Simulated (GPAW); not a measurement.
**Energy-loss spectra of MgTe at finite momentum**

What would EELS show for MgTe at finite q?

Main program and level: GPAW 26.7.0; DFT, PBE, plane-wave PAW (GPAW data sets), scalar-relativistic, RPA, finite momentum transfer.

## 1. Starting point

Symmetry: F-43m, No. 216, cubic system. The conventional cell has a = 6.464 Å, b = 6.464 Å, c = 6.464 Å, α = 90.00°, β = 90.00°, γ = 90.00°. Nearest to Te lie 4 Mg at 2.80 Å. Nearest to Mg lie 4 Te at 2.80 Å. Farther neighbours and most contacts between anions are not listed.

## 2. Ground state

First the ground state: is it a metal or has it a gap?

This step: DFT, PBE, plane-wave PAW (GPAW data sets), scalar-relativistic, ground state (GPAW 26.7.0).

Contents of gs.py:

```python
from ase import Atoms
from ase.dft.bandgap import bandgap
from gpaw import GPAW, PW, FermiDirac

atoms = Atoms(['Te', 'Mg'],
              cell=[[0.000000000000, 3.231998823900, 3.231998823900],
                    [3.231998823900, 0.000000000000, 3.231998823900],
                    [3.231998823900, 3.231998823900, 0.000000000000]],
              scaled_positions=[[0.250000000000, 0.250000000000, 0.250000000000],
                                [0.000000000000, 0.000000000000, 0.000000000000]],
              pbc=[True, True, True])
atoms.calc = GPAW(mode=PW(500), xc='PBE', kpts={'size': (6, 6, 6), 'gamma': True},
                  occupations=FermiDirac(0.05), maxiter=150, txt='gs.txt')
print('energy (eV)', atoms.get_potential_energy())
print('Fermi level (eV)', atoms.calc.get_fermi_level())
print('valence electrons', atoms.calc.get_number_of_electrons())
print('gap (eV)', bandgap(atoms.calc, output=None)[0])
print('direct gap (eV)', bandgap(atoms.calc, direct=True, output=None)[0])
atoms.calc.write('gs.gpw')
```

On the command line:

```
OMP_NUM_THREADS=1 python gs.py
```

Numbers of over 12 decimals in the logs are rounded to 6 here.

What it wrote:

```text
__  _  _
 | _ |_)|_||  |
 |__||  | ||/\| - 26.7.0

Versions:
  Python: 3.12.14
  ASE:    3.29.0
  Numpy:  2.5.5
  Scipy:  1.18.1
  Libxc:  7.0.0

Input parameters:
  mode=PW(ecut=500.0),
  kpts=MonkhorstPack(size=(6, 6, 6), gamma=True),
  maxiter=150,
  occupations=Occupations(name='fermi-dirac', width=0.05, fixmagmom=False),
  xc=XC(name='PBE')

Diagonalizing LCAO Hamiltonian
Converting LCAO to pw mode

            Te
[...]
|          1 |       -39.906 |     2.000 |
|          2 |       -39.906 |     2.000 |
[...]
|         10 |         7.540 |     0.000 |
|         11 |         7.540 |     0.000 |

Gap: 2.432 eV
Transition (v -> c):
  (s=0, k=0, n=7, [0.00, 0.00, 0.00]) -> (s=0, k=0, n=8, [0.00, 0.00, 0.00])
No difference between direct/indirect transitions

--- standard output ---
energy (eV) -6.573533
Fermi level (eV) 3.045034
valence electrons 16.0
gap (eV) 2.431784
direct gap (eV) 2.431784
[key lines of the parts left out:]
Converged in 9 steps
Free energy:      -6.573533
dipole moment: (-13.662846, -13.662846, -13.662846)  # |e|*Ang
```

Wall time 5.6 s (1 thread of Arm Neoverse V2, shared host); peak memory 0.14 GiB.

Read-outs, printed or worked out from the files:

```
energy                 : -6.574 eV
Fermi energy           : 3.045 eV
gap on the k-mesh      : 2.432 eV
direct gap on the mesh : 2.432 eV
electrons              : 16
```

There is a gap, 2.43 eV on this mesh (points off the mesh can give less).

## 3. Bands for the response

At the fixed density, many empty bands are solved on the mesh of the response, since the spectrum sums over them.

This step: DFT, PBE, plane-wave PAW (GPAW data sets), scalar-relativistic, bands at fixed density (GPAW 26.7.0).

Contents of nscf.py:

```python
from ase.dft.bandgap import bandgap
from gpaw import GPAW, FermiDirac

calc = GPAW('gs.gpw').fixed_density(kpts={'size': (9, 9, 9), 'gamma': True}, nbands=47, convergence={'bands': 41},
                                    occupations=FermiDirac(0.001), txt='nscf.txt')
print('gap (eV)', bandgap(calc, output=None)[0])
print('direct gap (eV)', bandgap(calc, direct=True, output=None)[0])
print('top band over the Fermi level (eV)', min(calc.get_eigenvalues(kpt=k)[40] for k in range(len(calc.get_ibz_k_points()))) - calc.get_fermi_level())
calc.write('full.gpw', mode='all')
```

On the command line:

```
OMP_NUM_THREADS=1 python nscf.py
```

What it wrote:

```text
Diagonalizing LCAO Hamiltonian
Converting LCAO to pw mode
convergence criteria:
- Maximum integral of absolute [eigenst]ate change: 4e-08 eV^2 / valence electron
maximum number of iterations: 150

SCF iterations
|iter     |      energy | eigst |  dens |
|iter:   1||             | +3.80 |       |
|iter:   2||             | +2.49 |       |
|iter:   3||             | +1.64 |       |
[...]
|iter:  14||             | -6.67 |       |
|iter:  15||             | -7.18 |       |
|iter:  16||             | -7.64c|       |
SCF steps: 16
  __  _  _
 | _ |_)|_||  |
 |__||  | ||/\| - 26.7.0

Versions:
  Python: 3.12.14
  ASE:    3.29.0
  Numpy:  2.5.5
  Scipy:  1.18.1
  Libxc:  7.0.0

Input parameters:
  mode=PW(ecut=500.0),
  convergence={'bands': 41},
  gpts=array([24, 24, 24]),
  kpts=MonkhorstPack(size=(9, 9, 9), gamma=True),
  maxiter=150,
  nbands=47,
  occupations=Occupations(name='fermi-dirac', width=0.001, fixmagmom=False),
  parallel={},
  xc=XC(name='PBE')

--- standard output ---
gap (eV) 2.431784
direct gap (eV) 2.431784
top band over the Fermi level (eV) 29.291982
```

It took 60 s on 1 thread; peak memory 0.2 GiB.

## 4. Loss at finite momentum

The inverse dielectric function at finite momentum is what electrons and inelastic X-rays measure.

This step: DFT, PBE, plane-wave PAW (GPAW data sets), scalar-relativistic, RPA, finite momentum transfer (GPAW 26.7.0).

Contents of eels.py:

```python
import numpy as np
from gpaw.response.df import DielectricFunction

df = DielectricFunction('full.gpw', frequencies={'type': 'nonlinear', 'domega0': 0.03, 'omega2': 8},
                        ecut=60,
                        eta=0.1,
                        nbands=41,
                        txt='df.txt')
for i, q_c in enumerate([[0.1111111111, 0.0000000000, 0.0000000000], [0.2222222222, 0.0000000000, 0.0000000000], [0.4444444444, 0.0000000000, 0.0000000000]]):
    df.get_eels_spectrum(xc='RPA', q_c=np.array(q_c), filename=f'eels_{i}.csv')
```

On the command line:

```
OMP_NUM_THREADS=1 python eels.py
```

What it wrote:

```text
Using integrator: PointIntegrator
NonLinearFrequencyDescriptor(from 0.000 to 109.149 eV, 548 points)
Nonperiodic BCs:  [False False False]
Using integrator: PointIntegrator
NonLinearFrequencyDescriptor(from 0.000 to 109.149 eV, 548 points)
Nonperiodic BCs:  [False False False]

Calculating chi0 body with:
    Ground state adapter containing:
    Number of spins: 1
    Number of kpoints: 729
    Number of irreducible kpoints: 35
    Number of completely occupied states: 8
    Number of partially occupied states: 8

    Linear response parametrization:
    q_c: [0.1111111111, 0.0, 0.0]
    Number of frequency points: 548
    Planewave cutoff: 60.0
    Number of bands: 41
    Number of planewaves: 62
    Broadening (eta): 0.1

Integrating chi0 body.

Symmetries of q_c:
    Direct symmetries (Uq -> q): 6
    Indirect symmetries (TUq -> q): 0
In total 6 allowed symmetries.

165 groups of equivalent kpoints. 77.366255% reduction.

Integral kind: spectral function
```

Elapsed: 34 s, on 1 thread; peak memory 0.34 GiB.

This step gave:

| Quantity | Value |
| --- | --- |
| centre of weight of the strongest loss peak in the window | 13.34 eV |

The loss function −Im 1/ε(q,E) has structure finer than the step of the table below, so its rows give means over 1 eV, whole bins alone (the curve runs from 0 to 29.1 eV). Peaks (eV: height): q = 0.19 Å⁻¹ 13.3: 2.29; q = 0.37 Å⁻¹ 12.1: 1.90, 14.0: 1.73, 16.0: 1.60; q = 0.75 Å⁻¹ 11.9: 1.22, 14.7: 1.25, 17.7: 1.51.

The momentum lies along (-0.58, 0.58, 0.58); shown as far as the bands summed reach, 29 eV. Table of loss function −Im 1/ε(q,E) by energy loss; means over each step:

```
energy loss (eV)  q = 0.19 Å⁻¹  q = 0.37 Å⁻¹  q = 0.75 Å⁻¹
               1       0.00128       0.00110        7.6e-4
               2       0.00305       0.00247       0.00165
               3        0.0153       0.00608       0.00312
               4        0.0454        0.0313        0.0115
               5         0.105        0.0927        0.0371
               6         0.172         0.132        0.0757
               7         0.202         0.178         0.157
               8         0.317         0.308         0.206
               9         0.390         0.341         0.292
              10         0.568         0.552         0.396
              11         0.925         0.888         0.747
              12          1.83          1.61         0.998
              13          2.07          1.68         0.627
              14          1.78          1.59         0.977
              15          1.34          1.32          1.14
              16          1.33          1.43          1.20
              17         0.980          1.10          1.47
              18         0.848         0.987          1.37
              19         0.686         0.816          1.03
              20         0.611         0.681         0.956
              21         0.607         0.606         0.713
              22         0.459         0.474         0.538
              23         0.425         0.374         0.410
              24         0.314         0.282         0.310
              25         0.170         0.191         0.227
              26         0.141         0.131         0.181
              27         0.147         0.142         0.151
              28         0.140         0.141         0.144
```

## 5. Summary of results

```yaml
centre_of_weight_of_the_strongest_loss_peak_in_the_window: 13.3 eV
```

**Reading.** At q = 0.19 Å⁻¹ the loss function has distinct maxima near 12.5 eV, 12.8 eV, 13.3 eV and 13.9 eV. Heights and fine structure depend on the k-mesh and the broadening typed. Spin-orbit coupling is left out although heavy atoms are present. The window ends at 29 eV, and stronger loss can lie above it. Excitons are missing, and the PBE gap sets the onset of loss too low as a rule. Besides steps told in other documents, this task had 1 run with a known fault of program or setting; those not told in a step above aren't shown.

[Machine, clock and banner lines and Python warnings are left out of the logs.]

[Logs are printed without paths, hosts, clocks, repeated set-up lines and the standing remarks that a program may print on its own settings, such as how far it seeks lower states.]

[Hosts, paths, dates, database ids (printed as entryN), source tags and the programs' standing remarks are cut or masked in the printed files.]
